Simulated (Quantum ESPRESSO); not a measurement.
**Mn3ZnC: a ladder in the plane-wave cutoff**

Two starts of Mn3ZnC are run at each rung of the plane-wave cutoff.

Program: Quantum ESPRESSO 7.5. Level of theory: PBEsol; plane waves with GBRV 1.5 PBEsol potentials, no spin-orbit coupling (settings of the first rung). Results are calculated unless marked as measured.

## Step 1: Set-up

The structure is cubic, space group Pm-3m (No. 221). The conventional cell has a = 3.876 Å, b = 3.876 Å, c = 3.876 Å, α = 90.00°, β = 90.00°, γ = 90.00°. Nearest to Mn lie 2 C at 1.94 Å and 8 Mn at 2.74 Å and 4 Zn at 2.74 Å. Nearest to Zn lie 12 Mn at 2.74 Å. Nearest to C lie 6 Mn at 1.94 Å. Farther neighbours are not listed.

As a file:

```cif
data_structure
_symmetry_space_group_name_H-M 'P 1'
_symmetry_Int_Tables_number 1
_cell_length_a 3.8755
_cell_length_b 3.8755
_cell_length_c 3.8755
_cell_angle_alpha 90.000
_cell_angle_beta 90.000
_cell_angle_gamma 90.000
_cell_volume 58.21
loop_
_atom_site_label
_atom_site_type_symbol
_atom_site_fract_x
_atom_site_fract_y
_atom_site_fract_z
_atom_site_occupancy
Mn1 Mn 0.00000 0.50000 0.50000 1
Mn2 Mn 0.50000 0.50000 0.00000 1
Mn3 Mn 0.50000 0.00000 0.50000 1
Zn4 Zn 0.00000 0.00000 0.00000 1
C5 C 0.50000 0.50000 0.50000 1
```

The cell comes from Materials Project 2023-11-01, a database of computed structures, and need not be the stable phase.

## Step 2: Rung 1, start ferro +++

pw.in reads:

```
&CONTROL
  calculation = 'scf'
  prefix = 'pwscf'
  outdir = './tmp'
  pseudo_dir = './pseudo'
  disk_io = 'nowf'
/
&SYSTEM
  ibrav = 0
  nat = 5
  ntyp = 3
  ecutwfc = 18
  ecutrho = 126
  nbnd = 50
  occupations = 'smearing'
  smearing = 'fd'
  degauss = 0.00734986
  nspin = 2
  starting_magnetization(1) = 0.2333
  starting_magnetization(2) = 0
  starting_magnetization(3) = 0
/
&ELECTRONS
  conv_thr = 1d-08
  electron_maxstep = 150
  mixing_beta = 0.3
/
ATOMIC_SPECIES
Mn     54.9380 mn_pbesol_v1.5.uspp.F.UPF
Zn     65.3800 zn_pbesol_v1.uspp.F.UPF
C      12.0110 c_pbesol_v1.2.uspp.F.UPF
CELL_PARAMETERS angstrom
   3.8755370000    0.0000000000    0.0000000000
   0.0000000000    3.8755370000    0.0000000000
   0.0000000000    0.0000000000    3.8755370000
ATOMIC_POSITIONS crystal
Mn      0.0000000000    0.5000000000    0.5000000000
Mn      0.5000000000    0.5000000000    0.0000000000
Mn      0.5000000000    0.0000000000    0.5000000000
Zn      0.0000000000    0.0000000000    0.0000000000
C       0.5000000000    0.5000000000    0.5000000000
K_POINTS automatic
8 8 8 0 0 0
```

On the command line:

```
OMP_NUM_THREADS=1 mpirun -n 2 pw.x -nk 2 -in pw.in > pw.out
```

The log of the run:

```text
Program PWSCF v.7.5 starts

     Message from routine setup:
     using ibrav=0 with symmetry is DISCOURAGED, use correct ibrav instead

     K-points division:     npool     =       2
     Subspace diagonalization in iterative solution of the eigenvalue problem:

     bravais-lattice index     =            0
     lattice parameter (alat)  =       7.3237  a.u.
     unit-cell volume          =     392.8188 (a.u.)^3
     number of atoms/cell      =            5
     number of atomic types    =            3
     number of electrons       =        69.00
     number of Kohn-Sham states=           50
     kinetic-energy cutoff     =      18.0000  Ry
     charge density cutoff     =     126.0000  Ry
     scf convergence threshold =      1.0E-08
     mixing beta               =       0.3000
     number of iterations used =            8  plain     mixing
     Exchange-correlation= SLA  PW   PSX  PSC
                           (   1   4  10   8   0   0   0)

     celldm(1)=   7.323704  celldm(2)=   0.000000  celldm(3)=   0.000000
     celldm(4)=   0.000000  celldm(5)=   0.000000  celldm(6)=   0.000000

     crystal axes: (cart. coord. in units of alat)
               a(1) = (   1.000000   0.000000   0.000000 )
               a(2) = (   0.000000   1.000000   0.000000 )
               a(3) = (   0.000000   0.000000   1.000000 )

     reciprocal axes: (cart. coord. in units 2 pi/alat)
               b(1) = (  1.000000  0.000000  0.000000 )
               b(2) = (  0.000000  1.000000  0.000000 )
               b(3) = (  0.000000  0.000000  1.000000 )

     PseudoPot. # 1 for Mn read from file:
     mn_pbesol_v1.5.uspp.F.UPF
     Pseudo is Ultrasoft + core correction, Zval = 15.0

     PseudoPot. # 2 for Zn read from file:
     zn_pbesol_v1.uspp.F.UPF
     Pseudo is Ultrasoft, Zval = 20.0

     PseudoPot. # 3 for C  read from file:
     c_pbesol_v1.2.uspp.F.UPF
     Pseudo is Ultrasoft + core correction, Zval =  4.0

     atomic species   valence    mass     pseudopotential
     Mn               15.00    54.93800     Mn( 1.00)
     Zn               20.00    65.38000     Zn( 1.00)
     C                 4.00    12.01100     C ( 1.00)

     Starting magnetic structure
     atomic species   magnetization
     Mn              0.233
     Zn              0.000
     C               0.000

     48 Sym. Ops., with inversion, found

   Cartesian axes

     site n.     atom                  positions (alat units)
         1        Mn     tau(   1) = (   0.0000000   0.5000000   0.5000000  )
         2        Mn     tau(   2) = (   0.5000000   0.5000000   0.0000000  )
         3        Mn     tau(   3) = (   0.5000000   0.0000000   0.5000000  )
         4        Zn     tau(   4) = (   0.0000000   0.0000000   0.0000000  )
         5        C      tau(   5) = (   0.5000000   0.5000000   0.5000000  )

     number of k points=    35  Fermi-Dirac smearing, width (Ry)=  0.0073
                       cart. coord. in units 2pi/alat
        k(    1) = (   0.0000000   0.0000000   0.0000000), wk =   0.0019531
        k(    2) = (   0.0000000   0.0000000   0.1250000), wk =   0.0117188
        k(    3) = (   0.0000000   0.0000000   0.2500000), wk =   0.0117188
        k(    4) = (   0.0000000   0.0000000   0.3750000), wk =   0.0117188
        k(    5) = (   0.0000000   0.0000000  -0.5000000), wk =   0.0058594
        [... 30 further k-points ...]

     Dense  grid:     9435 G-vectors     FFT dimensions: (  27,  27,  27)

     Smooth grid:     3959 G-vectors     FFT dimensions: (  20,  20,  20)

     Check: negative core charge=   -0.000473
     Generating pointlists ...
     new r_m :   0.2063 (alat units)  1.5105 (a.u.) for type    1
     new r_m :   0.2917 (alat units)  2.1362 (a.u.) for type    2
     new r_m :   0.2063 (alat units)  1.5105 (a.u.) for type    3

     Initial potential from superposition of free atoms

     starting charge      67.4996, renormalised to      69.0000
     Starting wfcs are   56 randomized atomic wfcs

     Self-consistent Calculation

     iteration #  1     ecut=    18.00 Ry     beta= 0.30
     Davidson diagonalization with overlap
     ethr =  1.00E-02,  avg # of iterations =  2.7

     total energy              =   -1079.81943625 Ry
     estimated scf accuracy    <      42.95010350 Ry

     total magnetization       =     4.52 Bohr mag/cell
     absolute magnetization    =     5.00 Bohr mag/cell

     iteration #  2     ecut=    18.00 Ry     beta= 0.30
     Davidson diagonalization with overlap
     ethr =  1.00E-02,  avg # of iterations =  2.2

     total energy              =   -1094.46179087 Ry
     estimated scf accuracy    <      10.77680151 Ry

     total magnetization       =     4.90 Bohr mag/cell
     absolute magnetization    =     5.32 Bohr mag/cell

     [... further iterations left out ...]

     iteration # 15     ecut=    18.00 Ry     beta= 0.30
     Davidson diagonalization with overlap
     ethr =  1.93E-10,  avg # of iterations =  2.0

     total energy              =   -1095.02096857 Ry
     estimated scf accuracy    <       0.00000003 Ry

     total magnetization       =     2.73 Bohr mag/cell
     absolute magnetization    =     3.02 Bohr mag/cell

     iteration # 16     ecut=    18.00 Ry     beta= 0.30
     Davidson diagonalization with overlap
     ethr =  4.04E-11,  avg # of iterations =  2.0

     Magnetic moment per site  (integrated on atomic sphere of radius R)
     atom   1 (R=0.206)  charge= 12.1653  magn=  0.8332
     atom   2 (R=0.206)  charge= 12.1653  magn=  0.8332
     atom   3 (R=0.206)  charge= 12.1653  magn=  0.8332
     atom   4 (R=0.292)  charge= 18.9020  magn= -0.0245
     atom   5 (R=0.206)  charge=  3.0300  magn= -0.0657

     End of self-consistent calculation

     [... lines left out ...]
     the Fermi energy is    15.4138 ev

!    total energy              =   -1095.02097966 Ry
     estimated scf accuracy    <          6.6E-09 Ry
     smearing contrib. (-TS)   =      -0.01264069 Ry
     internal energy E=F+TS    =   -1095.00833897 Ry

     The total energy is F=E-TS. E is the sum of the following terms:
     one-electron contribution =    -611.81257041 Ry
     hartree contribution      =     333.41613382 Ry
     xc contribution           =    -121.16051585 Ry
     ewald contribution        =    -695.45138652 Ry

     total magnetization       =     2.73 Bohr mag/cell
     absolute magnetization    =     3.02 Bohr mag/cell

     convergence has been achieved in  16 iterations

=------------------------------------------------------------------------------=
   JOB DONE.
=------------------------------------------------------------------------------=
```

The job ended after 21 s (2 MPI ranks of Arm Neoverse V1, shared host; peak memory 0.16 GiB).

Spin moment in the atom's sphere by atom:

| atom | spin moment in the atom's sphere (μB) |
| --- | --- |
| Mn1 | 0.833 |
| Mn2 | 0.833 |
| Mn3 | 0.833 |
| Zn4 | -0.025 |
| C5 | -0.066 |

Read from the output:

```yaml
magnetization: 2.73 μB
final_state: ferromagnetic
```

## Step 3: Rung 1, start ferri ++-

pw.in reads:

```
&CONTROL
  calculation = 'scf'
  prefix = 'pwscf'
  outdir = './tmp'
  pseudo_dir = './pseudo'
  disk_io = 'nowf'
/
&SYSTEM
  ibrav = 0
  nat = 5
  ntyp = 4
  ecutwfc = 18
  ecutrho = 126
  nbnd = 47
  occupations = 'smearing'
  smearing = 'fd'
  degauss = 0.00734986
  nspin = 2
  starting_magnetization(1) = 0.2333
  starting_magnetization(2) = -0.2333
  starting_magnetization(3) = 0
  starting_magnetization(4) = 0
/
&ELECTRONS
  conv_thr = 1d-08
  electron_maxstep = 150
  mixing_beta = 0.3
/
ATOMIC_SPECIES
Mn1    54.9380 mn_pbesol_v1.5.uspp.F.UPF
Mn2    54.9380 mn_pbesol_v1.5.uspp.F.UPF
Zn     65.3800 zn_pbesol_v1.uspp.F.UPF
C      12.0110 c_pbesol_v1.2.uspp.F.UPF
CELL_PARAMETERS angstrom
   3.8755370000    0.0000000000    0.0000000000
   0.0000000000    3.8755370000    0.0000000000
   0.0000000000    0.0000000000    3.8755370000
ATOMIC_POSITIONS crystal
Mn1     0.0000000000    0.5000000000    0.5000000000
Mn1     0.5000000000    0.5000000000    0.0000000000
Mn2     0.5000000000    0.0000000000    0.5000000000
Zn      0.0000000000    0.0000000000    0.0000000000
C       0.5000000000    0.5000000000    0.5000000000
K_POINTS automatic
8 8 8 0 0 0
```

The log of the run:

```text
     [... lines left out ...]
Program PWSCF v.7.5 starts
     [... lines left out ...]
     number of atoms/cell      =            5
     [... lines left out ...]
     number of electrons       =        69.00
     number of Kohn-Sham states=           47
     kinetic-energy cutoff     =      18.0000  Ry
     charge density cutoff     =     126.0000  Ry
     scf convergence threshold =      1.0E-08
     [... lines left out ...]
     16 Sym. Ops., with inversion, found
     [... lines left out ...]
     number of k points=    75  Fermi-Dirac smearing, width (Ry)=  0.0073
     [... lines left out ...]
     iteration #150     ecut=    18.00 Ry     beta= 0.30
     [... lines left out ...]
     estimated scf accuracy    <       0.00065621 Ry
     total magnetization       =     1.98 Bohr mag/cell
     absolute magnetization    =     2.21 Bohr mag/cell
     [... lines left out ...]
     convergence NOT achieved after 150 iterations: stopping
[key lines of the parts left out:]
total energy              =   -1095.00899644 Ry
```

Wall time 7.3 min (2 MPI ranks); peak memory 0.19 GiB.

Residual by cycle:

cycle, log10 residual and a bar from the least value:
```
        1        2.7 ##############################
       15       -3.3 #
       28       -3.5 
       42       -0.6 ##############
       55       -2.2 #######
       69       -2.4 #####
       82       -1.1 ############
       96       -0.5 ###############
      109       -0.9 ############
      123       -2.5 #####
      136       -1.8 ########
      150       -2.0 #######
```

The run stopped without converging, so none of its numbers is a property of the system.

After 150 cycles the residual stands at 0.0089, against 0.047 at cycle 76 and a least value of 1.9e-4. The cap of 150 cycles in the input ended the loop.

## Step 4: Rung 2, start ferro +++

pw.in reads:

```
&CONTROL
  calculation = 'scf'
  prefix = 'pwscf'
  outdir = './tmp'
  pseudo_dir = './pseudo'
  disk_io = 'nowf'
/
&SYSTEM
  ibrav = 0
  nat = 5
  ntyp = 3
  ecutwfc = 24
  ecutrho = 168
  nbnd = 50
  occupations = 'smearing'
  smearing = 'fd'
  degauss = 0.00734986
  nspin = 2
  starting_magnetization(1) = 0.2333
  starting_magnetization(2) = 0
  starting_magnetization(3) = 0
/
&ELECTRONS
  conv_thr = 1d-08
  electron_maxstep = 150
  mixing_beta = 0.3
/
ATOMIC_SPECIES
Mn     54.9380 mn_pbesol_v1.5.uspp.F.UPF
Zn     65.3800 zn_pbesol_v1.uspp.F.UPF
C      12.0110 c_pbesol_v1.2.uspp.F.UPF
CELL_PARAMETERS angstrom
   3.8755370000    0.0000000000    0.0000000000
   0.0000000000    3.8755370000    0.0000000000
   0.0000000000    0.0000000000    3.8755370000
ATOMIC_POSITIONS crystal
Mn      0.0000000000    0.5000000000    0.5000000000
Mn      0.5000000000    0.5000000000    0.0000000000
Mn      0.5000000000    0.0000000000    0.5000000000
Zn      0.0000000000    0.0000000000    0.0000000000
C       0.5000000000    0.5000000000    0.5000000000
K_POINTS automatic
8 8 8 0 0 0
```

The log of the run:

```text
     [... lines left out ...]
Program PWSCF v.7.5 starts
     [... lines left out ...]
     number of atoms/cell      =            5
     [... lines left out ...]
     number of electrons       =        69.00
     number of Kohn-Sham states=           50
     kinetic-energy cutoff     =      24.0000  Ry
     charge density cutoff     =     168.0000  Ry
     scf convergence threshold =      1.0E-08
     [... lines left out ...]
     48 Sym. Ops., with inversion, found
     [... lines left out ...]
     number of k points=    35  Fermi-Dirac smearing, width (Ry)=  0.0073
     [... lines left out ...]
     iteration # 15     ecut=    24.00 Ry     beta= 0.30
     [... lines left out ...]
     Magnetic moment per site  (integrated on atomic sphere of radius R)
     atom   1 (R=0.206)  charge= 12.0541  magn=  2.1812
     atom   2 (R=0.206)  charge= 12.0541  magn=  2.1812
     atom   3 (R=0.206)  charge= 12.0541  magn=  2.1812
     atom   4 (R=0.292)  charge= 18.9055  magn= -0.0924
     atom   5 (R=0.206)  charge=  3.0515  magn= -0.1861
     [... lines left out ...]
     the Fermi energy is    15.6009 ev
!    total energy              =   -1104.55295112 Ry
     estimated scf accuracy    <          3.6E-09 Ry
     smearing contrib. (-TS)   =      -0.00798728 Ry
     [... lines left out ...]
     total magnetization       =     7.15 Bohr mag/cell
     absolute magnetization    =     7.96 Bohr mag/cell
     convergence has been achieved in  15 iterations
```

Run time: 36 s. Hardware: 2 MPI ranks; peak memory 0.2 GiB; 72 s of CPU time.

This step gave:

* magnetization: 7.147 μB
* final state: ferromagnetic
* largest moment: 2.181 μB

## Step 5: Rung 2, start ferri ++-

pw.in reads:

```
&CONTROL
  calculation = 'scf'
  prefix = 'pwscf'
  outdir = './tmp'
  pseudo_dir = './pseudo'
  disk_io = 'nowf'
/
&SYSTEM
  ibrav = 0
  nat = 5
  ntyp = 4
  ecutwfc = 24
  ecutrho = 168
  nbnd = 47
  occupations = 'smearing'
  smearing = 'fd'
  degauss = 0.00734986
  nspin = 2
  starting_magnetization(1) = 0.2333
  starting_magnetization(2) = -0.2333
  starting_magnetization(3) = 0
  starting_magnetization(4) = 0
/
&ELECTRONS
  conv_thr = 1d-08
  electron_maxstep = 150
  mixing_beta = 0.3
/
ATOMIC_SPECIES
Mn1    54.9380 mn_pbesol_v1.5.uspp.F.UPF
Mn2    54.9380 mn_pbesol_v1.5.uspp.F.UPF
Zn     65.3800 zn_pbesol_v1.uspp.F.UPF
C      12.0110 c_pbesol_v1.2.uspp.F.UPF
CELL_PARAMETERS angstrom
   3.8755370000    0.0000000000    0.0000000000
   0.0000000000    3.8755370000    0.0000000000
   0.0000000000    0.0000000000    3.8755370000
ATOMIC_POSITIONS crystal
Mn1     0.0000000000    0.5000000000    0.5000000000
Mn1     0.5000000000    0.5000000000    0.0000000000
Mn2     0.5000000000    0.0000000000    0.5000000000
Zn      0.0000000000    0.0000000000    0.0000000000
C       0.5000000000    0.5000000000    0.5000000000
K_POINTS automatic
8 8 8 0 0 0
```

The log of the run:

```text
     [... lines left out ...]
Program PWSCF v.7.5 starts
     [... lines left out ...]
     number of atoms/cell      =            5
     [... lines left out ...]
     number of electrons       =        69.00
     number of Kohn-Sham states=           47
     kinetic-energy cutoff     =      24.0000  Ry
     charge density cutoff     =     168.0000  Ry
     scf convergence threshold =      1.0E-08
     [... lines left out ...]
     16 Sym. Ops., with inversion, found
     [... lines left out ...]
     number of k points=    75  Fermi-Dirac smearing, width (Ry)=  0.0073
     [... lines left out ...]
     iteration # 23     ecut=    24.00 Ry     beta= 0.30
     [... lines left out ...]
     Magnetic moment per site  (integrated on atomic sphere of radius R)
     atom   1 (R=0.206)  charge= 12.0390  magn=  1.6321
     atom   2 (R=0.206)  charge= 12.0390  magn=  1.6321
     atom   3 (R=0.206)  charge= 12.0386  magn= -2.2397
     atom   4 (R=0.292)  charge= 18.9030  magn= -0.0263
     atom   5 (R=0.206)  charge=  3.0563  magn= -0.0336
     [... lines left out ...]
     the Fermi energy is    15.4872 ev
!    total energy              =   -1104.52910415 Ry
     estimated scf accuracy    <          5.3E-09 Ry
     smearing contrib. (-TS)   =      -0.01302358 Ry
     [... lines left out ...]
     total magnetization       =     1.07 Bohr mag/cell
     absolute magnetization    =     6.68 Bohr mag/cell
     convergence has been achieved in  23 iterations
```

Elapsed: 1.8 min, on 2 MPI ranks; peak memory 0.24 GiB.

Read from the output:

```
magnetization  : 1.073 μB
final state    : ferrimagnetic
largest moment : 2.240 μB
```

## Step 6: Rung 3, start ferro +++

pw.in reads:

```
&CONTROL
  calculation = 'scf'
  prefix = 'pwscf'
  outdir = './tmp'
  pseudo_dir = './pseudo'
  disk_io = 'nowf'
/
&SYSTEM
  ibrav = 0
  nat = 5
  ntyp = 3
  ecutwfc = 32
  ecutrho = 224
  nbnd = 50
  occupations = 'smearing'
  smearing = 'fd'
  degauss = 0.00734986
  nspin = 2
  starting_magnetization(1) = 0.2333
  starting_magnetization(2) = 0
  starting_magnetization(3) = 0
/
&ELECTRONS
  conv_thr = 1d-08
  electron_maxstep = 150
  mixing_beta = 0.3
/
ATOMIC_SPECIES
Mn     54.9380 mn_pbesol_v1.5.uspp.F.UPF
Zn     65.3800 zn_pbesol_v1.uspp.F.UPF
C      12.0110 c_pbesol_v1.2.uspp.F.UPF
CELL_PARAMETERS angstrom
   3.8755370000    0.0000000000    0.0000000000
   0.0000000000    3.8755370000    0.0000000000
   0.0000000000    0.0000000000    3.8755370000
ATOMIC_POSITIONS crystal
Mn      0.0000000000    0.5000000000    0.5000000000
Mn      0.5000000000    0.5000000000    0.0000000000
Mn      0.5000000000    0.0000000000    0.5000000000
Zn      0.0000000000    0.0000000000    0.0000000000
C       0.5000000000    0.5000000000    0.5000000000
K_POINTS automatic
8 8 8 0 0 0
```

The log of the run:

```text
     [... lines left out ...]
Program PWSCF v.7.5 starts
     [... lines left out ...]
     number of atoms/cell      =            5
     [... lines left out ...]
     number of electrons       =        69.00
     number of Kohn-Sham states=           50
     kinetic-energy cutoff     =      32.0000  Ry
     charge density cutoff     =     224.0000  Ry
     scf convergence threshold =      1.0E-08
     [... lines left out ...]
     48 Sym. Ops., with inversion, found
     [... lines left out ...]
     number of k points=    35  Fermi-Dirac smearing, width (Ry)=  0.0073
     [... lines left out ...]
     iteration # 16     ecut=    32.00 Ry     beta= 0.30
     [... lines left out ...]
     Magnetic moment per site  (integrated on atomic sphere of radius R)
     atom   1 (R=0.206)  charge= 11.9794  magn=  2.0717
     atom   2 (R=0.206)  charge= 11.9794  magn=  2.0717
     atom   3 (R=0.206)  charge= 11.9794  magn=  2.0717
     atom   4 (R=0.292)  charge= 18.9120  magn= -0.0729
     atom   5 (R=0.206)  charge=  3.0517  magn= -0.1721
     [... lines left out ...]
     the Fermi energy is    15.6177 ev
!    total energy              =   -1105.92103912 Ry
     estimated scf accuracy    <          7.6E-10 Ry
     smearing contrib. (-TS)   =      -0.00837609 Ry
     [... lines left out ...]
     total magnetization       =     6.88 Bohr mag/cell
     absolute magnetization    =     7.63 Bohr mag/cell
     convergence has been achieved in  16 iterations
```

Elapsed: 63 s, on 2 MPI ranks; peak memory 0.25 GiB.

This step gave:

```
magnetization  : 6.877 μB
final state    : ferromagnetic
largest moment : 2.072 μB
```

(Continued in part 2 of 2.)

[Logs and program files are shortened in this print: banners, set-up blocks, solver, clock and traceback lines can be left out without a mark of their own.]

[Logs are printed without paths, hosts, clocks, repeated set-up lines and the standing remarks that a program may print on its own settings, such as how far it seeks lower states.]

[Hosts, paths, dates, database ids (printed as entryN), source tags and the programs' standing remarks are cut or masked in the printed files.]

[Where a cell is said to come from a database of computed structures, the database is the Materials Project.]
